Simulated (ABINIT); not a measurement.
# Quasiparticle gap of LiTaO3 (R3c) in ABINIT

Wanted: ground state, empty states, screening and self-energy for LiTaO3 (R3c).

Method: LDA and many-body steps on it, plane waves, in ABINIT 10.8.3.

## Step 1: Set-up

It takes space group R3c (No. 161, trigonal). Conventional cell: a = 5.154 Å, b = 5.154 Å, c = 13.783 Å, α = 90.00°, β = 90.00°, γ = 120.00°. Nearest to Li lie 6 O at 2.04 to 2.31 Å. Nearest to Ta lie 6 O at 1.91 to 2.07 Å. Nearest to O lie 2 Ta at 1.91 to 2.07 Å and 2 Li at 2.04 to 2.31 Å. Farther neighbours and most contacts between anions are not listed.

The cell and positions come from the Crystallography Open Database and are kept as given unless a step says otherwise. Spin-orbit coupling is left out unless a step names it.

## Step 2: Ground state

This step: ABINIT 10.8.3; DFT, LDA, plane waves, norm-conserving pseudopotentials.

The ground-state density comes first.

The input, run.abi:

```
acell 3*1.0 Angstrom
rprim 
  2.576999999999 1.487831643701 4.594333333300
  -2.576999999999 1.487831643701 4.594333333300
  -0.000000000000 -2.975663287402 4.594333333300
ntypat 3
znucl 3 73 8
natom 10
typat 1 1 2 2 3 3 3 3 3 3
xred 
  0.280800000000 0.280800000000 0.280800000000
  0.780800000000 0.780800000000 0.780800000000
  0.000900000000 0.000900000000 0.000900000000
  0.500900000000 0.500900000000 0.500900000000
  0.119270000000 0.363700000000 0.726430000000
  0.726430000000 0.119270000000 0.363700000000
  0.363700000000 0.726430000000 0.119270000000
  0.226430000000 0.863700000000 0.619270000000
  0.863700000000 0.619270000000 0.226430000000
  0.619270000000 0.226430000000 0.863700000000
pp_dirpath "pseudos"
pseudos "Li.upf, Ta.upf, O.upf"
ecut 36
ngkpt 6 6 6
nshiftk 1
shiftk 0 0 0
kptopt 1
chksymbreak 0
nband 43
occopt 1
tolvrs 1e-10
nstep 60
prtwf 0
optforces 0
optstress 0
indata_prefix "in"
outdata_prefix "out"
tmpdata_prefix "tmp"
```

The run is started by

```sh
$ OMP_NUM_THREADS=1 mpirun -n 4 abinit run.abi > log
```

Numbers of over 12 decimals in the logs are rounded to 6 here.

The program printed:

```text
.Version 10.8.3 of ABINIT. v10.8.2 released Aug 2026.

 Symmetries : space group R3 c (#161); Bravais hR (rhombohedral)
================================================================================
 Values of the parameters that define the memory need of the present run
     intxc =       0    ionmov =       0      iscf =       7    lmnmax =       8
     lnmax =       8     mgfft =      60  mpssoang =       4    mqgrid =    3001
     natom =      10  nloc_mem =       1    nspden =       1   nspinor =       1
    nsppol =       1      nsym =       6    n1xccc =    2501    ntypat =       3
    occopt =       1   xclevel =       1
-    mband =          43        mffmem =           1         mkmem =           8
       mpw =        7382          nfft =      216000          nkpt =          32
================================================================================
  Rough estimation (10% accuracy) of disk space for files :
================================================================================

--------------------------------------------------------------------------------
------------- Echo of variables that govern the present computation ------------
--------------------------------------------------------------------------------
 -outvars: echo values of preprocessed input variables --------
            acell      1.8897261259E+00  1.8897261259E+00  1.8897261259E+00 Bohr

      chksymbreak           0
             ecut      3.60000000E+01 Hartree
-          fftalg         312

              ixc       -1012
              kpt      0.00000000E+00  0.00000000E+00  0.00000000E+00
                       1.66666667E-01  0.00000000E+00  0.00000000E+00
                       3.33333333E-01  0.00000000E+00  0.00000000E+00
                       5.00000000E-01  0.00000000E+00  0.00000000E+00
                       1.66666667E-01  1.66666667E-01  0.00000000E+00
                       3.33333333E-01  1.66666667E-01  0.00000000E+00
                       5.00000000E-01  1.66666667E-01  0.00000000E+00
                      -3.33333333E-01  1.66666667E-01  0.00000000E+00
                      -1.66666667E-01  1.66666667E-01  0.00000000E+00
   [... 21 further rows ...]
                      -3.33333333E-01  5.00000000E-01  3.33333333E-01
                       5.00000000E-01  5.00000000E-01  5.00000000E-01
         kptrlatt        6    0    0      0    6    0      0    0    6
          kptrlen      5.84378907E+01
P           mkmem           8
            natom          10
            nband          43
            ngfft          60      60      60
             nkpt          32
            nstep          60
             nsym           6
           ntypat           3
              occ      2.000000  2.000000  2.000000  2.000000  2.000000  2.000000
                       2.000000  2.000000  2.000000  2.000000  2.000000  2.000000
                       2.000000  2.000000  2.000000  2.000000  2.000000  2.000000
                       2.000000  2.000000  2.000000  2.000000  2.000000  2.000000
                       2.000000  2.000000  2.000000  2.000000  2.000000  2.000000
                       2.000000  2.000000  2.000000  2.000000  0.000000  0.000000
                       0.000000  0.000000  0.000000  0.000000  0.000000  0.000000
                       0.000000
        optforces           0
        optstress           0
            prtwf           0
            rprim      2.5770000000E+00  1.4878316437E+00  4.5943333333E+00
[...]
spgroup         161

           tolvrs      1.00000000E-10

             xred      2.8080000000E-01  2.8080000000E-01  2.8080000000E-01
[...]
znucl        3.00000   73.00000    8.00000

================================================================================

 chkinp: Checking input parameters for consistency.

================================================================================
== DATASET  1 ==================================================================
-   mpi_nproc: 4, omp_nthreads: 1 (-1 if OMP is not activated)

--- !DatasetInfo
iteration_state: {dtset: 1, }
dimensions: {natom: 10, nkpt: 32, mband: 43, nsppol: 1, nspinor: 1, nspden: 1, mpw: 7382, }
cutoff_energies: {ecut:  36.0, pawecutdg:  -1.0, }
electrons: {nelect:   6.80000000E+01, charge:   0.00000000E+00, occopt:   1.00000000E+00, tsmear:   1.00000000E-02, }

 Real(R)+Recip(G) space primitive vectors, cartesian coordinates (Bohr,Bohr^-1):
 R(1)=  4.8698242  2.8115943  8.6820317  G(1)=  0.1026731  0.0592783  0.0383935
 R(2)= -4.8698242  2.8115943  8.6820317  G(2)= -0.1026731  0.0592783  0.0383935
 R(3)=  0.0000000 -5.6231887  8.6820317  G(3)=  0.0000000 -0.1185567  0.0383935
 Unit cell volume ucvol=  7.1324472E+02 bohr^3
 Angles (23,13,12)=  5.61709503E+01  5.61709503E+01  5.61709503E+01 degrees

 getcut: wavevector=  0.0000  0.0000  0.0000  ngfft=  60  60  60
         ecut(hartree)=     36.000   => boxcut(ratio)=   2.14780

--- Pseudopotential description ------------------------------------------------
- Li Generated using ONCVPSP code by D. R. Hamann
-  3.00000   3.00000  180309                  znucl, zion, pspdat
12 -1012 1 -1 1944                            pspcod,pspxc,lmax,lloc,mmax
     nproj     2     2     0     0
  pspatm : epsatm=    2.61415252
         --- l  ekb(1:nproj) -->
[...]
-  8.00000   6.00000  201201                  znucl, zion, pspdat
12 -1012 2 -1 926                             pspcod,pspxc,lmax,lloc,mmax
     nproj     2     2     1     0
  pspatm : epsatm=    6.27558587
         --- l  ekb(1:nproj) -->
[...]
2   -1.033686
 pspatm: atomic psp has been read  and splines computed

   5.86075303E+03                                ecore*ucvol(ha*bohr**3)
--------------------------------------------------------------------------------

_setup2: Arith. and geom. avg. npw (full set) are    7358.431    7358.424

================================================================================

--- !BeginCycle
iteration_state: {dtset: 1, }
solver: {iscf: 7, nstep: 60, nline: 4, wfoptalg: 0, }
tolerances: {tolvrs: 1.00E-10, }

     iter   Etot(hartree)      deltaE(h)  residm     vres2
 ETOT  1  -243.15684239785    -2.432E+02 1.098E-01 4.372E+03
 ETOT  2  -241.55426772413     1.603E+00 4.289E-02 1.190E+04
 ETOT  3  -244.12605123327    -2.572E+00 1.570E-02 2.540E+02
 ETOT  4  -244.14749821106    -2.145E-02 4.051E-03 1.388E+02
 ETOT  5  -244.15503566471    -7.537E-03 4.520E-03 4.401E+01
 ETOT  6  -244.16401073559    -8.975E-03 3.469E-03 1.909E+00
 ETOT  7  -244.16433870280    -3.280E-04 2.088E-03 5.097E-02
 ETOT  8  -244.16434498107    -6.278E-06 3.156E-03 2.703E-03
 ETOT  9  -244.16434525407    -2.730E-07 3.248E-03 3.110E-05
 ETOT 10  -244.16434526019    -6.121E-09 2.858E-03 1.217E-05
 ETOT 11  -244.16434526119    -9.923E-10 5.547E-03 1.312E-07
 ETOT 12  -244.16434526121    -2.404E-11 6.968E-03 2.525E-09
 ETOT 13  -244.16434526120     6.025E-12 2.655E-03 8.532E-12

 At SCF step   13       vres2   =  8.53E-12 < tolvrs=  1.00E-10 =>converged.

--- !ResultsGS
iteration_state: {dtset: 1, }
comment   : Summary of ground state results
lattice_vectors:
- [  4.8698242,   2.8115943,   8.6820317, ]
- [ -4.8698242,   2.8115943,   8.6820317, ]
- [ -0.0000000,  -5.6231887,   8.6820317, ]
lattice_lengths: [  10.34398,   10.34398,   10.34398, ]
lattice_angles: [ 56.171,  56.171,  56.171, ] # degrees, (23, 13, 12)
lattice_volume:   7.1324472E+02
convergence: {deltae:  6.025E-12, res2:  8.532E-12, residm:  2.655E-03, diffor:  0.000E+00, }
etotal    :  -2.44164345E+02
entropy   :   0.00000000E+00
fermie    :   1.43679842E-01
cartesian_stress_tensor: null
pressure_GPa: null
xred      :
- [  2.8080E-01,   2.8080E-01,   2.8080E-01, Li]
- [  7.8080E-01,   7.8080E-01,   7.8080E-01, Li]
- [  9.0000E-04,   9.0000E-04,   9.0000E-04, Ta]
- [  5.0090E-01,   5.0090E-01,   5.0090E-01, Ta]
- [  1.1927E-01,   3.6370E-01,   7.2643E-01,  O]
- [  7.2643E-01,   1.1927E-01,   3.6370E-01,  O]
- [  3.6370E-01,   7.2643E-01,   1.1927E-01,  O]
- [  2.2643E-01,   8.6370E-01,   6.1927E-01,  O]
- [  8.6370E-01,   6.1927E-01,   2.2643E-01,  O]
- [  6.1927E-01,   2.2643E-01,   8.6370E-01,  O]
cartesian_forces: null
force_length_stats: {min: null, max: null, mean: null, }

 Integrated electronic density in atomic spheres:
 ------------------------------------------------
 Atom  Sphere_radius  Integrated_density
[...]
================================================================================

 ----iterations are completed or convergence reached----

 Mean square residual over all n,k,spin=   34.057E-07; max=  26.545E-04
 reduced coordinates (array xred) for   10 atoms
[...]
0.363700000000      0.726430000000      0.119270000000
       0.226430000000      0.863700000000      0.619270000000
       0.863700000000      0.619270000000      0.226430000000
       0.619270000000      0.226430000000      0.863700000000
 rms dE/dt=  0.0000E+00; max dE/dt=  0.0000E+00; dE/dt below (all hartree)
    1       0.000000000000      0.000000000000      0.000000000000
    2       0.000000000000      0.000000000000      0.000000000000
    3       0.000000000000      0.000000000000      0.000000000000
    4       0.000000000000      0.000000000000      0.000000000000
    5       0.000000000000      0.000000000000      0.000000000000
    6       0.000000000000      0.000000000000      0.000000000000
    7       0.000000000000      0.000000000000      0.000000000000
    8       0.000000000000      0.000000000000      0.000000000000
    9       0.000000000000      0.000000000000      0.000000000000
   10       0.000000000000      0.000000000000      0.000000000000

 cartesian coordinates (angstrom) at end:
[...]
6      1.564651     0.176010     5.556387
    7     -0.934755     1.267023     5.556387
    8     -1.642245    -0.220809     7.853553
    9      0.629896     1.532630     7.853553
   10      1.012349    -1.311821     7.853553
 length scales=  1.889726125908  1.889726125908  1.889726125908 bohr
              =  1.000000000000  1.000000000000  1.000000000000 angstroms
 prteigrs : about to open file out_EIG
 Fermi (or HOMO) energy (hartree) =   0.14368   Average Vxc (hartree)=  -0.42595
 Eigenvalues (hartree) for nkpt=  32  k points:
 kpt#   1, nband= 43, wtk=  0.00463, kpt=  0.0000  0.0000  0.0000 (reduced coord)
  -2.31294   -2.31277   -1.37993   -1.37981   -1.08800   -1.08800   -1.08669   -1.08389
  -1.08389   -1.08184   -0.48353   -0.44889   -0.44889   -0.41204   -0.40625   -0.40625
  -0.03240   -0.02895   -0.02895   -0.01644   -0.01644   -0.00594    0.05761    0.05761
   0.06415    0.09527    0.11513    0.11868    0.11868    0.12572    0.12572    0.12960
   0.14291    0.14291    0.28318    0.28318    0.29603    0.35973    0.35973    0.37960
   0.39557    0.47364    0.47811
 prteigrs : prtvol=0 or 1, do not print more k-points.

--- !EnergyTerms
iteration_state     : {dtset: 1, }
comment             : Components of total free energy in Hartree
kinetic             :  1.10746410201863E+02
hartree             :  5.20216444088138E+01
xc                  : -5.73394097965078E+01
Ewald energy        : -1.64799577323242E+02
psp_core            :  8.21702970378498E+00
local_psp           : -1.76926901529434E+02
non_local_psp       : -1.60835409264811E+01
total_energy        : -2.44164345261203E+02
total_energy_eV     : -6.64405030639967E+03
band_energy         : -3.07992116211923E+01

== END DATASET(S) ==============================================================
================================================================================

 -outvars: echo values of variables after computation  --------
           etotal     -2.4416434526E+02
            nband          43
             nkpt          32
          spgroup         161
 [... the other variables as echoed above ...]

 Calculation completed.
```

Wall time 3.3 min (4 MPI ranks of Arm Neoverse V1, shared host); peak memory 0.59 GiB.

Numbers from this step:

```
total energy               : -6644.0503 eV
gap                        : 3.796 eV
k of the valence top       : 0.1667, 0.1667, 0.1667
k of the conduction bottom : 0, 0, 0
least direct gap           : 3.817 eV
```

The gap is indirect, with the least direct gap 0.02 eV higher.

[end of part 1 of 3]

[Paths, hosts, dates, memory and timing lines, banners, echoed tables and standing remarks are left out of the program output.]

[Logs are printed without paths, hosts, clocks, repeated set-up lines and the standing remarks that a program may print on its own settings, such as how far it seeks lower states.]

[Runs of the session that timed out or met a known fault of the program may be left out.]

[Hosts, paths, dates, database ids (printed as entryN), source tags and the programs' standing remarks are cut or masked in the printed files.]

[G0W0 gaps are taken among the corrected bands and points alone; a level outside them can change the order at an edge.]

[Where the unnamed code stands beside ABINIT at settings called matched, ABINIT's density can come from a denser mesh and the files from another edition; pairs whose starting gaps differed by over 0.03 eV were left out, so agreement reads better than it is.]
